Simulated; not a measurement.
# Magnetic state of ErGa2 from several starts

A self-consistent run ends on one state, which hangs on the start. Several orders of ErGa2 are therefore started and their energies compared.

Program: an electronic-structure code. Level of theory: LDA with U = 6 eV on Er f; plane-wave spin-polarised DFT, collinear, default PAW files, self-consistent single point. Results are calculated unless marked as measured.

In doubt: a part-filled 4f shell, where there is one, can sit in one of many states, so energies may not be the lowest and differences between runs may mislead.

**1. Starting point**

Symmetry: P6/mmm, No. 191, hexagonal system. Conventional cell: a = 4.230 Å, b = 4.230 Å, c = 4.000 Å, α = 90.00°, β = 90.00°, γ = 120.00°. Er has 12 Ga at 3.16 Å nearest. Nearest to Ga lie 3 Ga at 2.44 Å and 6 Er at 3.16 Å. Farther neighbours are not listed.

**2. Run 1 (ferro +)**

The first start has every moment pointing the same way.

input.yaml

```yaml
crystal:
  lattice:
    - [4.23, 0.0, 0.0]
    - [-2.115, 3.663287458, 0.0]
    - [0.0, 0.0, 4.0]
  atoms:
    - { symbol: Er, position: [0.0, 0.0, 0.0], spin: 3.0 }
    - { symbol: Ga, position: [0.3333333333, 0.6666666667, 0.5] }
    - { symbol: Ga, position: [0.6666666667, 0.3333333333, 0.5] }
magnetization:
  spin_polarized: true
kpoints:
  mp_grid: { grid: [12, 12, 12] }
hamiltonian:
  xc: lda
  hubbard: { sites: [{ species: Er, l: f, u_eff: 6.0 }] }
scf:
  occupations: { method: fermi_dirac, width: 0.05 }
  lower_state_search: "off"
checkpoint:
  write: ground.run
  compress: false
  write_wavefunctions: false
  write_every: 100000
```

Run with:

```bash
$ dft run input.yaml --threads 2 --pin off --max-ram 5120MiB --backend cpu --events-out ev --progress --plain --runs-dir out
```

Numbers of over 12 decimals in the logs are rounded to 6 here.

What it wrote:

```text
Er: projections on atomic orbitals take those of the free atom [Kr 4d10] 4f12 5s2 5p6 5d0 6s2, of charge +0.00 (hamiltonian.pseudopotentials.projection_atoms); the dataset's partial waves leave at most 1.3e-4 of an orbital's norm unspanned inside its sphere
Ga: projections on atomic orbitals take those of the free atom [Ar] 3d10 4s2 4p1, of charge +0.00 (hamiltonian.pseudopotentials.projection_atoms); the dataset's partial waves leave at most 1.1e-6 of an orbital's norm unspanned inside its sphere
Engine: dft, aarch64-unknown-linux-gnu
Pseudopotentials: kind: paw
Pseudopotential: Er, paw, valence charge 22, recommended cutoff 420 eV (normal), Er.paw
Pseudopotential: Ga, paw, valence charge 13, recommended cutoff 420 eV (normal), Ga.paw
Functional definition: SPW92
  exchange = slater_x
  correlation = pw_c
Crystal: 3 atoms, lattice volume = 61.983 Å³
Basis set: ecut = 420 eV, 1207 PW (Γ)
Bands: 31, of which v1, the nominal top of the filled ones, is band 24 counted from 1 (23 counted from 0)
Symmetry: 24 space group operations
Space group: P6/mmm (ITA 191), of the structure as read, at distance tolerance 4.0e-5 Å
Magnetic group: BNS 191.233 (UNI 1463), of the structure as read, at distance tolerance 4.0e-5 Å
k-points: 133 of 1728
Non-local potential: Er, projectors of the file, l = 0: 3, l = 1: 2, l = 2: 2, l = 3: 3
Non-local potential: Ga, projectors of the file, l = 0: 2, l = 1: 2, l = 2: 3, l = 3: 1
PAW form: soft (Blöchl's): semilocal exchange-correlation on the pseudo side does not see the compensation charge
PAW frozen core: Er, regenerated for the run's functional, and the local potential with it (the file was generated under x = pbe(κ = 0.804, μ = 0.219515), c = pbe(β = 0.066725))
PAW frozen core: Ga, regenerated for the run's functional, and the local potential with it (the file was generated under x = pbe(κ = 0.804, μ = 0.219515), c = pbe(β = 0.066725))
PAW one-centre angular grid: Er, 590 points (default); XC on 64 Gauss nodes
PAW one-centre angular grid: Ga, 590 points (default); XC on 64 Gauss nodes
Initial density: superposition of atomic densities (chi_scale 0.1, normalization cell, long waves kept (reshape's long-wave potential 0.00 eV rms))
Starting moments: Σ|m| = 3 μB on 1 of 3 sites
Initial wavefunctions: pseudopotential atomic-orbital guess
Functional: x = slater, c = lda
SCF iter   1: F=—  HF=-19274.617711 eV  |F-HF|=—  |Δ(HF+E_count)|=         —  Δρ=1.78e-1 (↑4.48e-2 ↓1.78e-1)  dr2=2.75e1  dr2_m=3.34e0  M=0.937 μB ∫|m|=0.938 μB  β_m=0.30  ethr=3.10e-3  ⟨swp⟩=5.2  Hψ=31709  notcnv=0
preconditioner: auto → Kerker (q_TF=auto, 2.614 Å⁻¹)  [metal: Δε(μ)=0.004 eV  Ē_g=12.973 eV  σ=0.050 eV  W_gap=0.02  n_scr=20 (ndim 8)  ℏωp=32.0 eV  f_vac=0.000  D(μ)=9.45/eV (n_scr^D=150)]
spin=Collinear: Kerker preconditioning applied to the charge; magnetization (m = ρ↑ − ρ↓) channel mixes plain (no charge-response kernel on spin).
SCF iter   2: F=—  HF=-19287.760828 eV  |F-HF|=—  |Δ(HF+E_count)|=    1.31e1  Δρ=6.08e-1 (↑4.62e-2 ↓6.08e-1)  dr2=2.17e2  dr2_m=4.87e1  M=6.610 μB ∫|m|=6.710 μB  β_m=1.00  ethr=3.10e-3  ⟨swp⟩=4.9  Hψ=24025  notcnv=0  defer=353
SCF iter   3: F=—  HF=-19263.218137 eV  |F-HF|=—  |Δ(HF+E_count)|=    2.45e1  Δρ=2.37e-1 (↑2.37e-1 ↓7.22e-2)  dr2=1.50e1  dr2_m=1.31e1  M=3.682 μB ∫|m|=3.872 μB  β_m=0.30  ethr=3.10e-3  ⟨swp⟩=4.6  Hψ=27672  notcnv=0  defer=2
SCF iter   4: F=—  HF=-19274.120999 eV  |F-HF|=—  |Δ(HF+E_count)|=    1.09e1  Δρ=5.06e-1 (↑1.59e-1 ↓5.06e-1)  dr2=6.92e1  dr2_m=6.22e1  M=0.204 μB ∫|m|=0.449 μB  β_m=0.30  ethr=3.10e-3  ⟨swp⟩=3.3  Hψ=23058  notcnv=0  defer=160
SCF iter   5: F=—  HF=-19272.990440 eV  |F-HF|=—  |Δ(HF+E_count)|=    1.13e0  Δρ=2.70e-1 (↑7.35e-2 ↓2.70e-1)  dr2=2.25e1  dr2_m=1.65e1  M=1.011 μB ∫|m|=1.083 μB  β_m=0.30  ethr=3.10e-3  ⟨swp⟩=3.3  Hψ=19949  notcnv=0  defer=426
SCF iter   6: F=—  HF=-19273.977473 eV  |F-HF|=—  |Δ(HF+E_count)|=   9.87e-1  Δρ=1.90e-1 (↑2.71e-2 ↓1.90e-1)  dr2=1.59e1  dr2_m=6.50e0  M=1.144 μB ∫|m|=1.194 μB  β_m=0.30  ethr=3.10e-3  ⟨swp⟩=2.2  Hψ=13728  notcnv=0  defer=358
SCF iter   7: F=—  HF=-19274.265718 eV  |F-HF|=—  |Δ(HF+E_count)|=   2.88e-1  Δρ=6.99e-2 (↑6.33e-3 ↓6.99e-2)  dr2=2.63e0  dr2_m=6.79e-1  M=1.816 μB ∫|m|=1.841 μB  β_m=0.30  ethr=3.10e-3  ⟨swp⟩=2.1  Hψ=12604  notcnv=0  defer=356
SCF iter   8: F=—  HF=-19275.730216 eV  |F-HF|=—  |Δ(HF+E_count)|=    1.46e0  Δρ=4.05e-2 (↑1.83e-2 ↓4.05e-2)  dr2=1.26e0  dr2_m=1.18e-1  M=2.060 μB ∫|m|=2.084 μB  β_m=1.00  ethr=3.10e-3  ⟨swp⟩=1.7  Hψ=10864  notcnv=0  defer=318
SCF iter   9: F=—  HF=-19276.210868 eV  |F-HF|=—  |Δ(HF+E_count)|=   4.81e-1  Δρ=1.66e-2 (↑1.66e-2 ↓1.21e-2)  dr2=2.42e-1  dr2_m=1.01e-2  M=2.079 μB ∫|m|=2.108 μB  β_m=1.00  ethr=2.62e-3  ⟨swp⟩=2.7  Hψ=14067  notcnv=0  defer=316
SCF iter  10: F=—  HF=-19276.813868 eV  |F-HF|=—  |Δ(HF+E_count)|=   6.03e-1  Δρ=1.21e-1 (↑1.08e-2 ↓1.21e-1)  dr2=8.71e0  dr2_m=1.94e0  M=2.954 μB ∫|m|=2.999 μB  β_m=1.00  ethr=5.03e-4  ⟨swp⟩=3.1  Hψ=19516  notcnv=0  defer=435
[...]
spin-set hold released at iteration 12 (site moments contracting): the magnetisation degrees of freedom join the quasi-Newton model from the next iteration; the mixer history was flushed
[...]
SCF iter  69: F=—  HF=-19277.168309 eV  |F-HF|=—  |Δ(HF+E_count)|=   6.28e-4  Δρ=1.18e-3 (↑1.98e-4 ↓1.18e-3)  dr2=8.41e-4  dr2_m=1.46e-4  M=2.941 μB ∫|m|=2.959 μB  β_m=0.00  ethr=7.13e-7  ⟨swp⟩=2.1  Hψ=14716  notcnv=0  defer=235
SCF iter  70: F=—  HF=-19277.167797 eV  |F-HF|=—  |Δ(HF+E_count)|=   5.12e-4  Δρ=1.34e-3 (↑1.45e-4 ↓1.34e-3)  dr2=8.41e-4  dr2_m=2.29e-4  M=2.935 μB ∫|m|=2.954 μB  β_m=0.00  ethr=7.13e-7  ⟨swp⟩=2.0  Hψ=14885  notcnv=0  defer=236
SCF iter  71: F=—  HF=-19277.168374 eV  |F-HF|=—  |Δ(HF+E_count)|=   5.78e-4  Δρ=1.35e-3 (↑1.13e-4 ↓1.35e-3)  dr2=8.87e-4  dr2_m=2.44e-4  M=2.941 μB ∫|m|=2.960 μB  ethr=7.13e-7  ⟨swp⟩=8.0  Hψ=54843  notcnv=0
Mixer restart at iter 71: flushing history
iteration 71: the SCF's residuals had fallen too slowly under its mixing. It goes on by minimising its free energy, and can end on another state than longer mixing would; under `scf.algorithm: density_mixing` no SCF does so, but by `scf.convergence.dm_fallback`
SCF iter  72: F=—  HF=-19277.195917 eV  |F-HF|=—  |Δ(HF+E_count)|=   2.75e-2  Δρ=1.04e-3 (↑1.04e-3 ↓8.38e-4)  dr2=6.77e-4  dr2_m=1.09e-5  M=2.951 μB ∫|m|=2.966 μB  ethr=7.13e-7  ⟨swp⟩=6.1  Hψ=75434  notcnv=0
SCF iter  73: F=—  HF=-19277.195786 eV  |F-HF|=—  |Δ(HF+E_count)|=   1.31e-4  Δρ=2.62e-4 (↑2.26e-4 ↓2.62e-4)  dr2=2.11e-4  dr2_m=1.27e-6  M=2.945 μB ∫|m|=2.959 μB  ethr=7.13e-7  ⟨swp⟩=5.1  Hψ=52118  notcnv=0
SCF iter  74: F=—  HF=-19277.195800 eV  |F-HF|=—  |Δ(HF+E_count)|=   1.43e-5  Δρ=1.87e-4 (↑3.89e-5 ↓1.87e-4)  dr2=3.05e-5  dr2_m=3.56e-6  M=2.939 μB ∫|m|=2.954 μB  ethr=4.39e-7  ⟨swp⟩=4.8  Hψ=44467  notcnv=0
SCF iter  75: F=—  HF=-19277.195798 eV  |F-HF|=—  |Δ(HF+E_count)|=   2.38e-6  Δρ=1.39e-5 (↑6.37e-6 ↓1.39e-5)  dr2=7.04e-8  dr2_m=4.06e-8  M=2.938 μB ∫|m|=2.952 μB  ethr=2.08e-10  ⟨swp⟩=4.2  Hψ=33525  notcnv=0
SCF iter  76: F=-19277.195798 eV  HF=-19277.195798 eV  |F-HF|=6.69e-10  |Δ(HF+E_count)|=  2.62e-10  Δρ=7.86e-7 (↑7.86e-7 ↓5.66e-7)  dr2=6.67e-10  dr2_m=4.47e-11  M=2.938 μB ∫|m|=2.952 μB  ethr=1.47e-10  ⟨swp⟩=1.1  Hψ=23703  notcnv=0
SCF iter  77: F=-19277.195798 eV  HF=-19277.195798 eV  |F-HF|=6.55e-10  |Δ(HF+E_count)|=    0.00e0  Δρ=7.81e-7 (↑7.81e-7 ↓5.62e-7)  dr2=6.59e-10  dr2_m=4.40e-11  M=2.938 μB ∫|m|=2.952 μB  ethr=1.39e-12  ⟨swp⟩=1.9  Hψ=31343  notcnv=0
SCF 1 converged in 77 iterations: F = -19277.195798 eV  dr2 = 6.59e-10
  greatest PAW one-centre occupation: 0.994 electrons in one spin orbital (limit 2), on the Ga atom at site 2 (counted from 0), in its partial waves of l = 2
SCF converged after 77 iterations
Magnetization: 2.9377 μB (25.4689 up, 22.5311 down)
Absolute magnetization: 2.9471 μB (∫|ρ↑−ρ↓|, with the PAW one-centre terms)
Spin contamination: 0.0259 ħ² per cell (⟨S²⟩ above its minimum at these occupations)
Per-site moments (μB) at R_I (Å): [(2.896513, 1.302109), (-0.000798391, 1.007404), (-0.000798391, 1.007404)]
Free energy (F): -19277.195798 eV
Harris-Foulkes:  -19277.195798 eV  (|F-HF|=6.55e-10)
Internal energy: -19277.162687 eV  (E = F + TS)
E sigma→0 (E₀):  -19277.179243 eV
Entropy (-TS):   -0.033111 eV (-11.037 meV/atom)
Fermi energy:    11.900300 eV
--- Per-component energies (eV) ---
  E_band       = -77.571405
  E_kinetic    = 618.883475
  E_local      = -7889.447173  (includes V_loc(G=0)·N_el)
  E_nonlocal   = 1507.006966
  E_hartree    = 3505.009432
  E_xc         = -336.850191
  E_vxc        = -352.031479  (∫ρ·V_xc dr)
  E_hubbard    = 0.516981  (on-site DFT+U / exact-exchange correction)
  E_vhub       = -32.378491  (the Hubbard potential's part of the band-sum identity)
  E_paw        = -10713.754950  (= ΣΔE_a)
  E_vpaw       = -939.625994  (= ΣTr[D̂ρ^β])
  E_aug_tail   = -0.000218  (compensation charges beyond the density's cutoff)
  E_ewald      = -5973.858791
  E_core_change = 5.331783  (= ΣΔE_core)
  E_smearing   = -0.033111  (= −TS)
  E_closure    = 0.000000  (closes the sum)
  Σ components = -19277.195798   (vs F -19277.195798, Δ=0.00e0)
--- Band table (eV; the first three rows and the last of 266) ---
  k-point 0 ↑: bands = [... 20 lower, 4.6192, 4.6410, 10.9049, 10.9049, 11.7738, 12.1891, 12.7755, 15.2305, ... 3 higher]
  k-point 1 ↑: bands = [... 20 lower, 4.6173, 4.6411, 10.9701, 10.9701, 11.0365, 12.7067, 12.8244, 14.5910, ... 3 higher]
  k-point 2 ↑: bands = [... 20 lower, 4.6123, 4.6411, 10.0064, 11.1637, 11.1637, 12.9686, 13.2936, 13.8987, ... 3 higher]
  k-point 132 ↓: bands = [... 20 lower, 9.2980, 10.6558, 10.6558, 12.0621, 12.0621, 12.7401, 14.2260, 16.1411, ... 3 higher]
Occupation matrices written to <dir>
```

Run time: 3 min. Hardware: 2 threads of Arm Neoverse V2, shared host; peak memory 1.4 GiB.

The column dr2 measures how far the density is from self-consistency, as an energy; F and HF (Harris–Foulkes) agree once it is small.

Site moment by atom:

```tsv
atom	site moment (μB)
Er1	2.90
Ga2	0.00
Ga3	0.00
```

The run ends ferromagnetic, with moments up to 2.90 μB.

**3. Start 2: antiferro q=(0,1/2,1/2) +−**

Wavevectors q are in fractions of the reciprocal vectors of the first cell as typed.

Opposed moments come next; the k mesh has the same density, so that energies compare.

This order needs a doubled cell of 6 atoms.

input.yaml, the sections that differ from step 2:

```yaml
crystal:
  lattice:
    - [4.23, 0.0, 0.0]
    - [-4.23, 7.326574916, 0.0]
    - [-2.115, 3.663287458, 4.0]
  atoms:
    - { symbol: Er, position: [0.0, 0.0, 0.0], spin: 3.0 }
    - { symbol: Er, position: [0.0, 0.5, 0.0], spin: -3.0 }
    - { symbol: Ga, position: [0.3333333333, 0.0833333333, 0.5] }
    - { symbol: Ga, position: [0.3333333333, 0.5833333333, 0.5] }
    - { symbol: Ga, position: [0.6666666667, 0.9166666666, 0.5] }
    - { symbol: Ga, position: [0.6666666667, 0.4166666666, 0.5] }
kpoints:
  mp_grid: { grid: [12, 6, 12] }
# magnetization, hamiltonian, scf, checkpoint: as in step 2
```

What it wrote:

```text
[...]
Crystal: 6 atoms, lattice volume = 123.966 Å³
Basis set: ecut = 420 eV, 2411 PW (Γ)
Bands: 62, of which v1, the nominal top of the filled ones, is band 48 counted from 1 (47 counted from 0)
Symmetry: 8 space group operations
[...]
k-points: 154 of 864
[...]
Starting moments: Σ|m| = 6 μB on 2 of 6 sites
Starting magnetic order: antiferromagnet; a translation exchanges its spin sublattices: spin-degenerate at every k-point
[...]
SCF iter   1: F=—  HF=-38549.241283 eV  |F-HF|=—  |Δ(HF+E_count)|=         —  Δρ=1.32e-1 (↑1.32e-1 ↓1.32e-1)  dr2=5.64e1  dr2_m=6.94e0  M=0.000 μB ∫|m|=1.636 μB  β_m=0.30  ethr=3.10e-3  ⟨swp⟩=5.4  Hψ=32469  notcnv=0  defer=171
[...]
SCF iter  31: F=-38554.830222 eV  HF=-38554.830222 eV  |F-HF|=1.24e-8  |Δ(HF+E_count)|=   1.67e-7  Δρ=1.94e-6 (↑1.94e-6 ↓1.94e-6)  dr2=4.64e-9  dr2_m=1.76e-9  M=0.000 μB ∫|m|=4.215 μB  ethr=1.90e-11  ⟨swp⟩=5.0  Hψ=36481  notcnv=0
SCF 1 converged in 31 iterations: F = -38554.830222 eV  dr2 = 4.64e-9
[...]
SCF converged after 31 iterations
Magnetization: 0.0000 μB (48.0000 up, 48.0000 down)
Absolute magnetization: 4.2011 μB (∫|ρ↑−ρ↓|, with the PAW one-centre terms)
[...]
Per-site moments (μB) at R_I (Å): [(2.068157, 1.302109), (-2.068157, 1.302109), (1.2876126187835383e-16, 1.007404), (-1.5732118968466216e-16, 1.007404), (1.1546129744604122e-16, 1.007404), (-1.3014244442549036e-16, 1.007404)]
Free energy (F): -38554.830222 eV
[...]
Internal energy: -38554.803550 eV  (E = F + TS)
E sigma→0 (E₀):  -38554.816886 eV
Entropy (-TS):   -0.026672 eV (-4.445 meV/atom)
Fermi energy:    11.577131 eV
[...]
Occupation matrices written to <dir>
```

Elapsed: 2.2 min, on 2 threads; peak memory 1.9 GiB; 4.4 min of CPU time.

Site moment by atom:

```tsv
atom	site moment (μB)
Er1	2.07
Er2	-2.07
Ga3	0.00
Ga4	0.00
Ga5	0.00
Ga6	0.00
```

The run ends antiferromagnetic, with moments up to 2.07 μB, 73.1 meV an atom below the first run in free energy.

(Part 1 of 2 ends here.)

[Logs and program files are shortened in this print: banners, set-up blocks, solver, clock and traceback lines can be left out without a mark of their own.]

[Logs are printed without paths, hosts, clocks, repeated set-up lines and the standing remarks that a program may print on its own settings, such as how far it seeks lower states.]

[Hosts, paths, dates, database ids (printed as entryN), source tags and the programs' standing remarks are cut or masked in the printed files.]

[Where a cell is said to come from a database of computed structures, the database is the Materials Project.]
